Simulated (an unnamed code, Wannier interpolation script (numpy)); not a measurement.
**Strain and the Hall conductivities of FeNi**

Aim: follow the Hall conductivities of FeNi as the cell is strained.

Program: the unnamed code. Level of theory: PBE, plane waves, spinors with spin–orbit coupling; Wannier interpolation. Results are calculated unless marked as measured.

This is a report of a sequence of runs, with most program output left out.

### 1. The starting structure

The structure is tetragonal, space group P4/mmm (No. 123). Conventional cell: a = 2.533 Å, b = 2.533 Å, c = 3.582 Å, α = 90.00°, β = 90.00°, γ = 90.00°. Nearest to Fe lie 8 Ni at 2.53 Å and 4 Fe at 2.53 Å. Ni has 8 Fe at 2.53 Å and 4 Ni at 2.53 Å nearest. Farther neighbours are not listed.

The cell is taken from the Crystallography Open Database. 

### 2. The state with spin–orbit coupling, the unnamed code

Anomalous and spin Hall currents need spin–orbit coupling here, so the states are spinors from the start. The run fixes the density and the energy scale for the windows of the Wannier step. With the coupling on, the direction of the moments lowers the symmetry and decides which components may be finite. A path through the zone is solved too, as a test for the model.

Starting order: parallel moments, majority spin along (0.00, 0.00, 1.00).

Contents of input.yaml:

```yaml
crystal:
  lattice:
    - [2.533, 0.0, 0.0]
    - [0.0, 2.533, 0.0]
    - [0.0, 0.0, 3.582]
  atoms:
    - { symbol: Fe, position: [0.0, 0.0, 0.0], spin: 2.8, spin_axis: [0.0, 0.0, 1.0] }
    - { symbol: Ni, position: [0.5, 0.5, 0.5], spin: 1.0, spin_axis: [0.0, 0.0, 1.0] }
kpoints:
  mp_grid: { grid: [8, 8, 6] }
  band_path:
    path:
      - [0.0, 0.0, 0.0]
      - [0.0, 0.5, 0.0]
      - [0.5, 0.5, 0.0]
      - [0.0, 0.0, 0.0]
      - [0.0, 0.0, 0.5]
      - [0.0, 0.5, 0.5]
    npoints: 15
scf:
  occupations: { method: fermi_dirac, width: 0.05 }
  n_extra_bands: 20
  max_iter: 120
hamiltonian:
  xc: pbe
  pseudopotentials: { kind: nc_fr }
magnetization:
  noncollinear: true
  spin_orbit: true
basis:
  ecutwfc: 1070.0
output:
  write_bands: true
  eigenvalues: true
checkpoint:
  write: ck
```

Run with:

```
$ dft run input.yaml --threads 2 --pin off --max-ram 5120MiB --backend cpu --events-out ev --progress --plain --runs-dir out
```

It took 83 s on 2 threads of Arm Neoverse V2, shared host; peak memory 0.62 GiB.

This step gave:

* Fermi energy: 18.00 eV
* magnetization: 3.397 μB

The run ends ferromagnetic, in the typed pattern.

The cutoff lies under the one recommended for these potentials, to save time; total energies need not be converged at it.

### 3. Overlaps and projections

The dense sums are done on a tight-binding model made from this coarse mesh. The frozen window covers the Fermi energy, where the model has to be best; the outer window reaches high to give the trial orbitals states to project on.

Trial orbitals: Fe 4s, Fe 4p, Fe 3d, Ni 4s, Ni 4p and Ni 3d (36 spinor functions). The windows are counted from the Fermi energy of the run before: outer to 48.0 eV above it, frozen to 3.0 eV.

input.yaml, the sections that differ from step 2:

```yaml
kpoints:
  mp_grid: { grid: [8, 8, 6] }
checkpoint:
  read: ck
  post_process_only: true
output:
  wannier:
    kmesh: [5, 5, 4]
    projections:
      - { species: Fe, l: s, shell: 4 }
      - { species: Fe, l: p, shell: 4 }
      - { species: Fe, l: d, shell: 3 }
      - { species: Ni, l: s, shell: 4 }
      - { species: Ni, l: p, shell: 4 }
      - { species: Ni, l: d, shell: 3 }
    seedname: w
    disentanglement: { window: [9.1, 66.0], frozen_window: [9.1, 21.0] }
# crystal, scf, hamiltonian, magnetization, basis: as in step 2
```

Elapsed: 2 min, on 2 threads; peak memory 1.2 GiB.

The run warns that some states missed the solver's threshold; the test on the path below shows whether that reached the model.

The run wrote the overlaps, projections and energies for the next step.

### 4. Interpolation on dense meshes

The Berry curvature peaks sharply where spin–orbit coupling splits states near the Fermi energy, so the sum is repeated on finer meshes, and a temperature smooths the occupation step.

A script picks the subspace from the projections, lowers the spread by a short descent, and takes spin and orbital operators from the orthonormalised projections. Pairs of states closer than 0.02 eV are damped in the spin and orbital sums (the key broadening serves the optics alone). Meshes are rounded to multiples of the Wannier mesh, and the results are averaged over the point group, which imposes its zeros and equalities. The tops of the windows are set anew from the energies on the Wannier mesh. Vectors are given as (σ_yz, σ_zx, σ_xy). The axis is that of the majority spin, which the programs print as a positive magnetization (up less down electrons); the magnetic moment of electrons points against their spin, so papers that count along it give the other sign.

Contents of berry.in:

```
seed = w
model = projections
fermi_energy = 18.00445
temperature = 200
threads = 2
electrons = 18
moments = -0.000 -0.000 2.657  0.000 0.000 0.724
meshes = 15 15 12  30 30 24  50 50 40
reduce_mesh = true
outer_window = 9.1 64.36
frozen_window = 9.1 21.00
subspace_iterations = 15
spread_steps = 150
start = atomic
broadening = 0.1
plane = -0.5 -0.5 -0.0  1 0 0  0 1 0
plane_points = 61
node_window = 0.2
node_mesh = 14
tight_binding_limit = true
bands_file = bands.tsv
path = 0 0 0  0 0.5 0  0.5 0.5 0  0 0 0  0 0 0.5  0 0.5 0.5
check_window = 1.5
```

Run with:

```
$ python berry.py berry.in
```

Elapsed: 56 s, on 2 threads; peak memory 0.43 GiB.

Counting electrons on the dense mesh moves the Fermi energy by +67 meV from the typed one; the mesh and smearing of the self-consistent run and the miss of the model all enter. All sums of the script use the moved value.

The model follows the run's bands within 1.5 eV of the Fermi energy to 14 meV r.m.s. and 107 meV at worst, inside the 50 and 400 meV that were set as limits.

On the meshes from coarse to fine the Hall conductivity along the spin axis at 200 K reads -169, -217 and -160 S/cm. The last step changes it by about 36 %, so the sum is not converged.

On the meshes from coarse to fine the spin Hall component z:xy at 200 K reads 96, 94 and 114 (hbar/e) S/cm. The last step changes it by about 17 %, so the sum is not converged.

T = 200 K, mesh [50, 50, 40]. Table of anomalous Hall conductivity, xy by shift of the Fermi energy, zero at the neutral filling:

shift of the Fermi energy (eV), anomalous Hall conductivity, xy (S/cm) and a bar from the least value:
```
    -1.50         -6 #########################
    -1.40        745 ##############################
    -1.30        273 ###########################
    -1.20       -449 #####################
    -1.10      -2838 ####
    -1.00      -3445 
    -0.90      -2544 ######
    -0.80      -1712 ############
    -0.65       -842 ###################
    -0.55       -735 ###################
    -0.45       -938 ##################
    -0.35       -451 #####################
    -0.25       -330 ######################
    -0.15       -210 #######################
    -0.05       -176 #######################
     0.00       -160 ########################
     0.05       -130 ########################
     0.15       -109 ########################
     0.25       -107 ########################
     0.35        -30 ########################
     0.45         61 #########################
     0.55         59 #########################
     0.65        576 #############################
     0.80        476 ############################
     0.90        152 ##########################
     1.00       -194 #######################
     1.10        214 ##########################
     1.20        543 #############################
     1.30         48 #########################
     1.40       -406 ######################
     1.50        150 ##########################
```

T = 200 K, mesh [50, 50, 40]. The spin Hall conductivity, z:xy by shift of the Fermi energy, zero at the neutral filling:

| shift of the Fermi energy (eV) | spin Hall conductivity, z:xy ((hbar/e) S/cm) |
| --- | --- |
| -1.50 | -333 |
| -1.40 | 121 |
| -1.35 | 365 |
| -1.25 | 424 |
| -1.20 | 596 |
| -1.10 | 1159 |
| -1.00 | 763 |
| -0.95 | 500 |
| -0.85 | 639 |
| -0.75 | 572 |
| -0.70 | 444 |
| -0.60 | 275 |
| -0.55 | 207 |
| -0.45 | 149 |
| -0.35 | 171 |
| -0.30 | 174 |
| -0.20 | 145 |
| -0.10 | 119 |
| -0.05 | 109 |
| 0.00 | 114 |
| 0.05 | 102 |
| 0.10 | 102 |
| 0.20 | 88 |
| 0.30 | 78.5 |
| 0.35 | 76.9 |
| 0.45 | 105 |
| 0.55 | 145 |
| 0.60 | 204 |
| 0.70 | 366 |
| 0.75 | 410 |
| 0.85 | 293 |
| 0.95 | 23.3 |
| 1.00 | -39.9 |
| 1.10 | 128 |
| 1.20 | 288 |
| 1.25 | 207 |
| 1.35 | -54.3 |
| 1.40 | -105 |
| 1.50 | 23.8 |

### 5. Self-consistent run, the unnamed code

The cell is changed (volume strain +0.030, counted from the unstrained cell), and the chain is run anew.

Starting order: parallel moments, majority spin along (0.00, 0.00, 1.00).

The cell differs from the one that the last finished run ended in (a 2.533 → 2.558 Å, b 2.533 → 2.558 Å, c 3.582 → 3.617 Å).

input.yaml, the sections that differ from step 3:

```yaml
crystal:
  lattice:
    - [2.55808084, 0.0, 0.0]
    - [0.0, 2.55808084, 0.0]
    - [0.0, 0.0, 3.61746765]
  atoms:
    - { symbol: Fe, position: [0.0, 0.0, 0.0], spin: 2.8, spin_axis: [0.0, 0.0, 1.0] }
    - { symbol: Ni, position: [0.5, 0.5, 0.5], spin: 1.0, spin_axis: [0.0, 0.0, 1.0] }
kpoints:
  mp_grid: { grid: [8, 8, 6] }
  band_path:
    path:
      - [0.0, 0.0, 0.0]
      - [0.0, 0.5, 0.0]
      - [0.5, 0.5, 0.0]
      - [0.0, 0.0, 0.0]
      - [0.0, 0.0, 0.5]
      - [0.0, 0.5, 0.5]
    npoints: 15
output:
  write_bands: true
  eigenvalues: true
checkpoint:
  write: ck
# scf, hamiltonian, magnetization, basis: as in step 3
```

Run with:

```
$ dft run input.yaml --threads 2 --pin off --max-ram 5120MiB --backend cpu --events-out ev --progress --plain --runs-dir out
```

It took 85 s on 2 threads; peak memory 0.63 GiB; 2.8 min of CPU time.

This step gave:

```
Fermi energy  : 17.38 eV
magnetization : 3.425 μB
```

The run ends ferromagnetic, in the typed pattern.

### 6. Overlaps and projections

The Wannier step is made anew for this run.

Trial orbitals: Fe 4s, Fe 4p, Fe 3d, Ni 4s, Ni 4p and Ni 3d (36 spinor functions). The windows are counted from the Fermi energy of the run before: outer to 47.9 eV above it, frozen to 3.0 eV.

input.yaml, the sections that differ from step 5:

```yaml
kpoints:
  mp_grid: { grid: [8, 8, 6] }
checkpoint:
  read: ck
  post_process_only: true
output:
  wannier:
    kmesh: [5, 5, 4]
    projections:
      - { species: Fe, l: s, shell: 4 }
      - { species: Fe, l: p, shell: 4 }
      - { species: Fe, l: d, shell: 3 }
      - { species: Ni, l: s, shell: 4 }
      - { species: Ni, l: p, shell: 4 }
      - { species: Ni, l: d, shell: 3 }
    seedname: w
    disentanglement:
      window: [8.64, 65.29]
      frozen_window: [8.64, 20.38]
      conv_tol: 1.0e-07
      mix: 1.0
    minimise: true
    conv_tol: 1.0e-05
    max_iter: 1500
    write_tb: true
    ahc: { kmesh: [20, 20, 16], sigma_tolerance_s_per_cm: 50.0 }
# crystal, scf, hamiltonian, magnetization, basis: as in step 5
```

It took 3.2 min on 2 threads; peak memory 1.2 GiB; 6.2 min of CPU time.

Numbers from this step:

- gauge-invariant spread: 19.73 Å²
- total spread: 25.18 Å²
- line searches of the spread: 71
- subspace iterations: 53
- mean miss of frozen states between mesh points: 0.007258 eV

The run warns that some states missed the solver's threshold; the test on the path below shows whether that reached the model.

### 7. Interpolation on dense meshes

The script again builds its own model from the overlaps and sums it.

Contents of berry.in:

```
seed = w
model = projections
fermi_energy = 17.38411
temperature = 200
threads = 2
electrons = 18
moments = -0.000 -0.000 2.685  0.000 0.000 0.717
meshes = 15 15 12  30 30 24  45 45 36
reduce_mesh = true
outer_window = 8.64 62.67
frozen_window = 8.64 20.38
subspace_iterations = 15
spread_steps = 150
start = atomic
l_leaves_out = 2 5  # p shells of the metals
broadening = 0.2
plane = -0.5 -0.0 -0.5  1 0 0  0 0 1
plane_points = 61
node_window = 0.2
node_mesh = 14
tight_binding_limit = true
bands_file = bands.tsv
path = 0 0 0  0 0.5 0  0.5 0.5 0  0 0 0  0 0 0.5  0 0.5 0.5
check_window = 1.5
```

Run with:

```
$ python berry.py berry.in
```

Run time: 51 s. Hardware: 2 threads; peak memory 0.43 GiB; 77 s of CPU time.

Counting electrons on the dense mesh moves the Fermi energy by +56 meV from the typed one; the mesh and smearing of the self-consistent run and the miss of the model all enter. All sums of the script use the moved value.

The model follows the run's bands within 1.5 eV of the Fermi energy to 14 meV r.m.s. and 111 meV at worst, inside the 50 and 400 meV that were set as limits.

On the meshes from coarse to fine the Hall conductivity along the spin axis at 200 K reads -114, -179 and -164 S/cm. The last step changes it by about 10 %.

On the meshes from coarse to fine the spin Hall component z:xy at 200 K reads 80, 98 and 119 (hbar/e) S/cm. The last step changes it by about 17 %, so the sum is not converged.

### 8. The other members

The remaining members follow the same steps, on meshes that follow the cell. Their meshes and the values on the three meshes of the zone sum are listed; a run whose values don't stand shows the reason.

| run | SCF mesh | Wannier mesh | finest sum | net moment (μB) | Hall value where the run is magnetic, else spin Hall, on the three meshes |
| --- | --- | --- | --- | --- | --- |
| axial strain -0.040 | 8×8×6 | 5×5×4 | 50×50×40 | 3.41 | -255, -139, -143 |
| axial strain +0.080 | 9×9×6 | 6×6×4 | 48×48×32 | 3.22 | -421, -508, -193 |
| volume strain -0.030 | 8×8×6 | 6×6×4 | 54×54×36 | 3.36 | -133, 25, -159 |

### 9. Trends

| run | Hall conductivity along the spin axis (S/cm) | spin Hall conductivity ((hbar/e) S/cm) | miss along the path near the Fermi energy, r.m.s. (eV) | core-minutes |
| --- | --- | --- | --- | --- |
| unstrained | -160 | 114 | 0.0143 | 8.6 |
| volume strain +0.030 | -164 | 119 | 0.0144 | 11 |
| axial strain -0.040 | -143 | 103 | 0.0154 | 11 |
| axial strain +0.080 | -193 | 161 | 0.00530 | 13 |
| volume strain -0.030 | -159 | 116 | 0.00519 | 14 |

The runs together. Table of anomalous Hall conductivity by shift of the Fermi energy, zero at the neutral filling:

| shift of the Fermi energy (eV) | unstrained (S/cm) | volume strain +0.030 (S/cm) | axial strain -0.040 (S/cm) | axial strain +0.080 (S/cm) | volume strain -0.030 (S/cm) |
| --- | --- | --- | --- | --- | --- |
| -1.50 | -6.1 | -297 | 223 | 615 | 490 |
| -1.40 | 745 | 354 | -144 | 205 | 1104 |
| -1.25 | -9.5 | -139 | -2617 | -11.4 | 18.5 |
| -1.15 | -1256 | -1912 | -3658 | -841 | -1754 |
| -1.00 | -3445 | -3454 | -878 | 349 | -3075 |
| -0.90 | -2544 | -2317 | -1120 | -666 | -2310 |
| -0.80 | -1712 | -1191 | -321 | -1508 | -2166 |
| -0.65 | -842 | -632 | -508 | -2472 | -1032 |
| -0.55 | -735 | -671 | -343 | -2930 | -803 |
| -0.40 | -691 | -592 | -419 | -550 | -701 |
| -0.30 | -374 | -418 | -411 | -365 | -893 |
| -0.20 | -251 | -296 | -329 | -438 | -290 |
| -0.05 | -176 | -204 | -219 | -330 | -150 |
| 0.00 | -160 | -164 | -143 | -193 | -158 |
| 0.05 | -130 | -99.5 | -162 | -91.3 | -141 |
| 0.20 | -78.3 | -38.3 | -12.6 | -137 | -102 |
| 0.30 | -165 | -59.7 | 64.6 | 69.4 | -62.5 |
| 0.40 | 7.6 | 0.4 | 386 | 59.1 | 44.3 |
| 0.55 | 59.2 | 470 | 23.3 | -190 | 281 |
| 0.65 | 576 | 540 | 209 | 228 | 323 |
| 0.80 | 476 | 357 | -129 | 625 | 510 |
| 0.90 | 152 | 172 | -212 | 699 | 110 |
| 1.00 | -194 | -452 | 492 | 55.8 | -215 |
| 1.15 | 605 | 563 | 108 | 99.1 | 595 |
| 1.25 | 367 | 227 | -475 | 45.1 | 460 |
| 1.40 | -406 | -300 | -226 | 365 | -284 |
| 1.50 | 150 | -59.4 | 176 | -17.6 | -46.9 |

### 10. Summary of results

```json
{
 "Hall conductivity along the spin axis, unstrained": "-160 S/cm, in doubt",
 "Hall conductivity along the spin axis, volume strain +0.030": "-164 S/cm",
 "Hall conductivity along the spin axis, axial strain -0.040": "-143 S/cm, in doubt",
 "Hall conductivity along the spin axis, axial strain +0.080": "-193 S/cm, in doubt",
 "Hall conductivity along the spin axis, volume strain -0.030": "-159 S/cm, in doubt"
}
```

What this shows: The Hall conductivity along the spin axis spans -193 to -143, but some of these values are in doubt, so no trend is shown. Atoms moved with the cell and were not relaxed. In doubt for unstrained: the Hall value (not converged in the mesh) and the spin Hall value (not converged in the mesh; on the coarsest mesh the averaging over the point group removed a part that isn't small against it). In doubt for volume strain +0.030: the spin Hall value (not converged in the mesh; on the coarsest mesh the averaging over the point group removed a part that isn't small against it). In doubt for axial strain -0.040: the Hall value (the coarsest mesh lies far off, so two meshes alone agree) and the spin Hall value (not converged in the mesh; on the coarsest mesh the averaging over the point group removed a part that isn't small against it). In doubt for axial strain +0.080: the Hall value (not converged in the mesh; on the coarsest mesh the averaging over the point group removed a part that isn't small against it) and the spin Hall value (not converged in the mesh; on the coarsest mesh the averaging over the point group removed a part that isn't small against it). In doubt for volume strain -0.030: the Hall value (not converged in the mesh) and the spin Hall value (not converged in the mesh; on the coarsest mesh the averaging over the point group removed a part that isn't small against it). The net moments of the self-consistent runs, an atom, are 1.70 μB (unstrained), 1.71 μB (volume strain +0.030), 1.70 μB (axial strain -0.040), 1.61 μB (axial strain +0.080) and 1.68 μB (volume strain -0.030). The last mesh step of the sums reaches 315 S/cm, and differences under that aren't resolved. The key l_leaves_out is set in some of the runs alone, so the orbital Hall values in their logs rest on different operators. Some of the Wannier steps also ran the program's own minimisation, which adds to their cost and isn't used in the sums. Axial strain changes the main axis by the stated share at fixed volume. Only the intrinsic part is computed; wherever there are carriers, scattering adds side-jump and skew parts of either sign. The typed magnetic state was kept; it was not shown to be the lowest, and a real sample may order otherwise.

[Logs and program files are shortened in this print: banners, set-up blocks, solver, clock and traceback lines can be left out without a mark of their own.]

[Logs are printed without paths, hosts, clocks, repeated set-up lines and the standing remarks that a program may print on its own settings, such as how far it seeks lower states.]

[Hosts, paths, dates, database ids (printed as entryN), source tags and the programs' standing remarks are cut or masked in the printed files.]

[Where a cell is said to come from a database of computed structures, the database is the Materials Project.]

[Lattice constants of own cells that a recipe calls measured were typed without a cited source.]
